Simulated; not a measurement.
# The energy per atom of Au (fcc)

Aim: the relaxed structure and energy per atom of Au (fcc), a reference for formation energies.

Method: plane-wave PAW DFT, PBEsol; relaxation of a reference phase for chemical potentials; PAW set soft_1.

## 1. The starting structure

The structure is cubic, space group Fm-3m (No. 225). The conventional cell has a = 4.078 Å, b = 4.078 Å, c = 4.078 Å, α = 90.00°, β = 90.00°, γ = 90.00°. Nearest to Au lie 12 Au at 2.88 Å.

## 2. Reference phase

Cell and atoms are relaxed together, until forces and stress fall under their thresholds.

Au.pbesol/input.yaml

```yaml
crystal:
  lattice:
    - [0.0, 2.039125, 2.039125]
    - [2.039125, 0.0, 2.039125]
    - [2.039125, 2.039125, 0.0]
  atoms:
    - { symbol: Au, position: [0.0, 0.0, 0.0] }
basis:
  ecutwfc: 420
  xc_grid: 2
hamiltonian:
  xc: pbesol
  pseudopotentials: { kind: paw, paw: { folder: soft_1 }, xc_functional: pbe }
kpoints:
  mp_grid: { grid: [16, 16, 16] }
scf:
  occupations: { method: fermi_dirac, width: 0.05 }
  max_iter: 150
output:
  forces: true
  stress: true
relax:
  f_tol: 0.01
  max_steps: 60
  cell: {}
checkpoint:
  write: "../Au.pbesol.run"
  compress: false
  write_wavefunctions: false
  write_every: 100000
```

Launch:

```console
$ dft run input.yaml --threads 8 --pin off --max-ram 13189MiB --backend cpu --events-out ev --progress --plain --runs-dir out
```

Numbers of over 12 decimals in the logs are rounded to 6 here.

What it wrote:

```text
[... repeated set-up lines and file paths are left out, and long positions are rounded to six places ...]
Engine: dft, aarch64-unknown-linux-gnu
Pseudopotentials: kind: paw
Pseudopotential: Au, paw, valence charge 19, recommended cutoff 420 eV (normal), soft_1/Au.paw
Functional definition: PBEsol
  exchange = pbesol_x
  correlation = pbesol_c
Crystal: 1 atoms, lattice volume = 16.957 Å³
Basis set: ecut = 420 eV, 331 PW (Γ), exchange–correlation on 40×40×40 points (8 copies of the dense FFT grid, shifted against one another)
Bands: 14, of which v1, the nominal top of the filled ones, is band 10 counted from 1 (9 counted from 0)
Symmetry: 48 space group operations
Space group: Fm-3m (ITA 225), of the structure as read, at distance tolerance 2.6e-5 Å
k-points: 145 of 4096
Non-local potential: Au, projectors of the file, l = 0: 3, l = 1: 2, l = 2: 2, l = 3: 1
PAW form: soft (Blöchl's): semilocal exchange-correlation on the pseudo side does not see the compensation charge
PAW frozen core: Au, regenerated for the run's functional, and the local potential with it (the file was generated under x = pbe(κ = 0.804, μ = 0.219515), c = pbe(β = 0.066725))
PAW one-centre angular grid: Au, 590 points (default); XC on 64 Gauss nodes
Initial density: superposition of atomic densities (chi_scale 0.1, normalization cell)
Initial wavefunctions: pseudopotential atomic-orbital guess
Functional: x = pbesol(κ = 0.804, μ = 0.123457), c = pbesol(β = 0.046)
SCF iter   1: F=—  HF=-13009.163269 eV  |F-HF|=—  |Δ(HF+E_count)|=         —  Δρ=7.47e-2  dr2=1.04e0  ethr=3.10e-3  ⟨swp⟩=4.1  Hψ=10047  notcnv=0
preconditioner: auto → none  [metal: Δε(μ)=0.039 eV  Ē_g=15.578 eV  σ=0.050 eV  W_gap=0.19  n_scr=8 (ndim 8)  ℏωp=29.9 eV  f_vac=0.000  D(μ)=0.43/eV (n_scr^D=0)  sad-step TF]
SCF iter   2: F=—  HF=-13008.903239 eV  |F-HF|=—  |Δ(HF+E_count)|=   2.60e-1  Δρ=3.37e-2  dr2=2.06e-1  ethr=3.10e-3  ⟨swp⟩=2.0  Hψ=3786  notcnv=0  defer=37
SCF iter   3: F=—  HF=-13008.840911 eV  |F-HF|=—  |Δ(HF+E_count)|=   6.23e-2  Δρ=5.08e-3  dr2=1.77e-3  ethr=1.08e-3  ⟨swp⟩=2.0  Hψ=3252  notcnv=0  defer=37
SCF iter   4: F=—  HF=-13008.842354 eV  |F-HF|=—  |Δ(HF+E_count)|=   1.44e-3  Δρ=5.69e-4  dr2=4.11e-5  ethr=9.33e-6  ⟨swp⟩=2.1  Hψ=3412  notcnv=0  defer=37
SCF iter   5: F=—  HF=-13008.842352 eV  |F-HF|=—  |Δ(HF+E_count)|=   1.29e-6  Δρ=2.99e-5  dr2=5.76e-8  ethr=5.26e-10  ⟨swp⟩=3.1  Hψ=8621  notcnv=0
SCF iter   6: F=-13008.842352 eV  HF=-13008.842352 eV  |F-HF|=1.05e-8  |Δ(HF+E_count)|=   5.52e-9  Δρ=9.13e-6  dr2=1.36e-8  ethr=3.03e-10  ⟨swp⟩=2.0  Hψ=6620  notcnv=0
SCF 1 converged in 6 iterations: F = -13008.842352 eV  dr2 = 1.36e-8
  greatest PAW one-centre occupation: 1.000 electrons in one spin orbital (limit 2), on the Au atom at site 0 (counted from 0), in its partial waves of l = 0
relax step   1: F+E_penalty+E_count = -13008.84235222 eV  Δ(F+E_penalty+E_count) = +0.000e0 eV  max|allowed force component| = 0.000e0 eV/Å  Δτ_max = 0.0000 Å  P = +0.639 GPa  Ω = 16.957 Å³  (6 SCF iters, dr2 threshold 1.00e-7 eV, accepted)
[... the SCF cycles and remarks between the steps are left out from here to the last step ...]
relax step   2: F+E_penalty+E_count = -13008.84200201 eV  Δ(F+E_penalty+E_count) = +3.502e-4 eV  max|allowed force component| = 0.000e0 eV/Å  Δτ_max = 0.0000 Å  P = -1.160 GPa  Ω = 17.133 Å³  energy of the carried Pulay correction = -5.239e-5 eV  (4 SCF iters, dr2 threshold 1.00e-7 eV, rejected (line search))
relax step   3: F+E_penalty+E_count = -13008.84245482 eV  Δ(F+E_penalty+E_count) = -1.026e-4 eV  max|allowed force component| = 0.000e0 eV/Å  Δτ_max = 0.0000 Å  P = -0.011 GPa  Ω = 17.020 Å³  energy of the carried Pulay correction = -1.855e-5 eV  (6 SCF iters, accepted)
Initial wavefunctions: pseudopotential atomic-orbital guess (no wavefunctions were taken with the density)
iter 1 solved again at ethr=2.21e-10 eV; its pass at ethr=3.10e-3 eV (dr2=4.21e-8 eV) is discarded
SCF iter   1: F=—  HF=-13008.842479 eV  |F-HF|=—  |Δ(HF+E_count)|=         —  Δρ=9.70e-6  dr2=2.62e-9  ethr=2.21e-10  ⟨swp⟩=4.1  Hψ=17512  notcnv=0
SCF iter   2: F=—  HF=-13008.842479 eV  |F-HF|=—  |Δ(HF+E_count)|=   3.26e-7  Δρ=4.53e-6  dr2=5.47e-10  ethr=1.38e-11  ⟨swp⟩=2.0  Hψ=3417  notcnv=0
SCF iter   3: F=—  HF=-13008.842479 eV  |F-HF|=—  |Δ(HF+E_count)|=  4.87e-10  Δρ=1.07e-6  dr2=1.19e-10  ethr=2.88e-12  ⟨swp⟩=2.3  Hψ=2976  notcnv=0
SCF iter   4: F=-13008.842479 eV  HF=-13008.842479 eV  |F-HF|=5.46e-12  |Δ(HF+E_count)|=  5.46e-12  Δρ=2.38e-7  dr2=1.95e-12  ethr=1.00e-12  ⟨swp⟩=3.4  Hψ=8583  notcnv=0
SCF 4 converged in 4 iterations: F = -13008.842479 eV  dr2 = 1.95e-12
relax step   4: F+E_penalty+E_count = -13008.84247916 eV  Δ(F+E_penalty+E_count) = -2.434e-5 eV  max|allowed force component| = 0.000e0 eV/Å  Δτ_max = 0.0000 Å  P = -0.011 GPa  Ω = 17.020 Å³  stress off target by 1.15e-2 GPa  SCF on the basis re-selected at this cell (its energy is not comparable with the rows above)  (4 SCF iters)
basis re-selected at this cell: Δ(F+E_penalty+E_count) = -2.434e-5 eV, ΔP = -0.001 GPa vs the last step (what re-selecting the basis moved, of the pressure what is left beyond the Pulay correction that the steps carried, after the strain that the cell walked [...]
SCF converged after 4 iterations
Free energy (F): -13008.842479 eV
Harris-Foulkes:  -13008.842479 eV  (|F-HF|=5.46e-12)
Internal energy: -13008.840071 eV  (E = F + TS)
E sigma→0 (E₀):  -13008.841275 eV
Entropy (-TS):   -0.002408 eV (-2.408 meV/atom)
Fermi energy:    20.379355 eV
--- Per-component energies (eV) ---
  E_band       = -211.274724
  E_kinetic    = 577.785136
  E_local      = -1699.763251  (includes V_loc(G=0)·N_el)
  E_nonlocal   = 101.536900
  E_hartree    = 734.156428
  E_xc         = -214.030554
  E_vxc        = -260.955599  (∫ρ·V_xc dr)
  E_paw        = -9590.384146  (= ΣΔE_a)
  E_vpaw       = -398.192449  (= ΣTr[D̂ρ^β])
  E_aug_tail   = 0.001670  (compensation charges beyond the density's cutoff)
  E_ewald      = -2918.451781
  E_core_change = 0.309527  (= ΣΔE_core)
  E_smearing   = -0.002408  (= −TS)
  E_closure    = -0.000000  (closes the sum)
  Σ components = -13008.842479   (vs F -13008.842479, Δ=0.00e0)
--- Forces (eV/Å), atoms counted from 1 ---
  atom   1  Au     0.00000000    -0.00000000     0.00000000
  max |Σ_I F_I| component: 1.44e-32 eV/Å
--- Stress (GPa, compression-positive) ---
       -0.011457      -0.000000      -0.000000
       -0.000000      -0.011457      -0.000000
       -0.000000      -0.000000      -0.011457
  P = ⅓ Tr σ = -0.0115 GPa (-0.115 kbar)
--- Relaxed structure (3 steps of the walk, 2 accepted, 1 SCFs on fresh bases) ---
  F+E_penalty+E_count = -13008.84247916 eV   max|allowed force component| = 0.000e0 eV/Å   (the final SCF, on the basis selected at the relaxed cell)
  cell:  # Å, volume = 17.0196 Å³
    - [0, 2.041610, 2.041610]
    - [2.041610, 0, 2.041610]
    - [2.041610, 2.041610, 0]
  atoms:
    - { symbol: Au, position: [0.0, 0.0, 0.0] }
```

It took 1.4 s on 8 threads of Arm Neoverse V1, shared host; peak memory 0.31 GiB; 7.2 s of CPU time.

Relaxation path:

```csv
step,energy less that of the first step (eV),largest force component (eV/Å),pressure (GPa),volume (Å³)
1,0.0000,0.0000,0.64,16.96
2,0.0004,0.0000,-1.16,17.13
3,-0.0001,0.0000,-0.01,17.02
4*,-0.0001,0.0000,-0.01,17.02
```

Relaxation steps marked * repeat the geometry before them on a plane-wave basis chosen anew for their cell, so energy and pressure can jump there. Relaxation step 2 was tried and not accepted.

```csv
"conventional cell, symmetrised",before,after,change
a (Å),4.078,4.083,+0.1 %
b (Å),4.078,4.083,+0.1 %
c (Å),4.078,4.083,+0.1 %
volume (Å³/atom),16.96,17.02,+0.4 %
```

Final coordinates:

```xyz
1
Lattice="0.0000 2.0416 2.0416 2.0416 0.0000 2.0416 2.0416 2.0416 0.0000" Properties=species:S:1:pos:R:3 pbc="T T T"
Au    0.0000    0.0000    0.0000
```

This step gave:

```yaml
energy_per_atom_on_the_program_s_zero: -13008.8413 eV
```

The cell grew by 0.4 % in volume.

## 3. Summary of results

| Item | Value |
| --- | --- |
| volume per atom, start and end | 16.96 and 17.02 Å³ |
| cell vectors at the end, lengths | 2.887, 2.887, 2.887 Å |

In words: The cell grew by 0.4 % in volume. The energy per atom is on the program's own zero and has a meaning only in differences between runs alike.

[Logs are printed without paths, hosts, clocks, repeated set-up lines and the standing remarks that a program may print on its own settings, such as how far it seeks lower states.]

[Elemental Th, Pa, Ac and Ra were run at their measured lattice, without relaxation.]

[Hosts, paths, dates, database ids (printed as entryN), source tags and the programs' standing remarks are cut or masked in the printed files.]
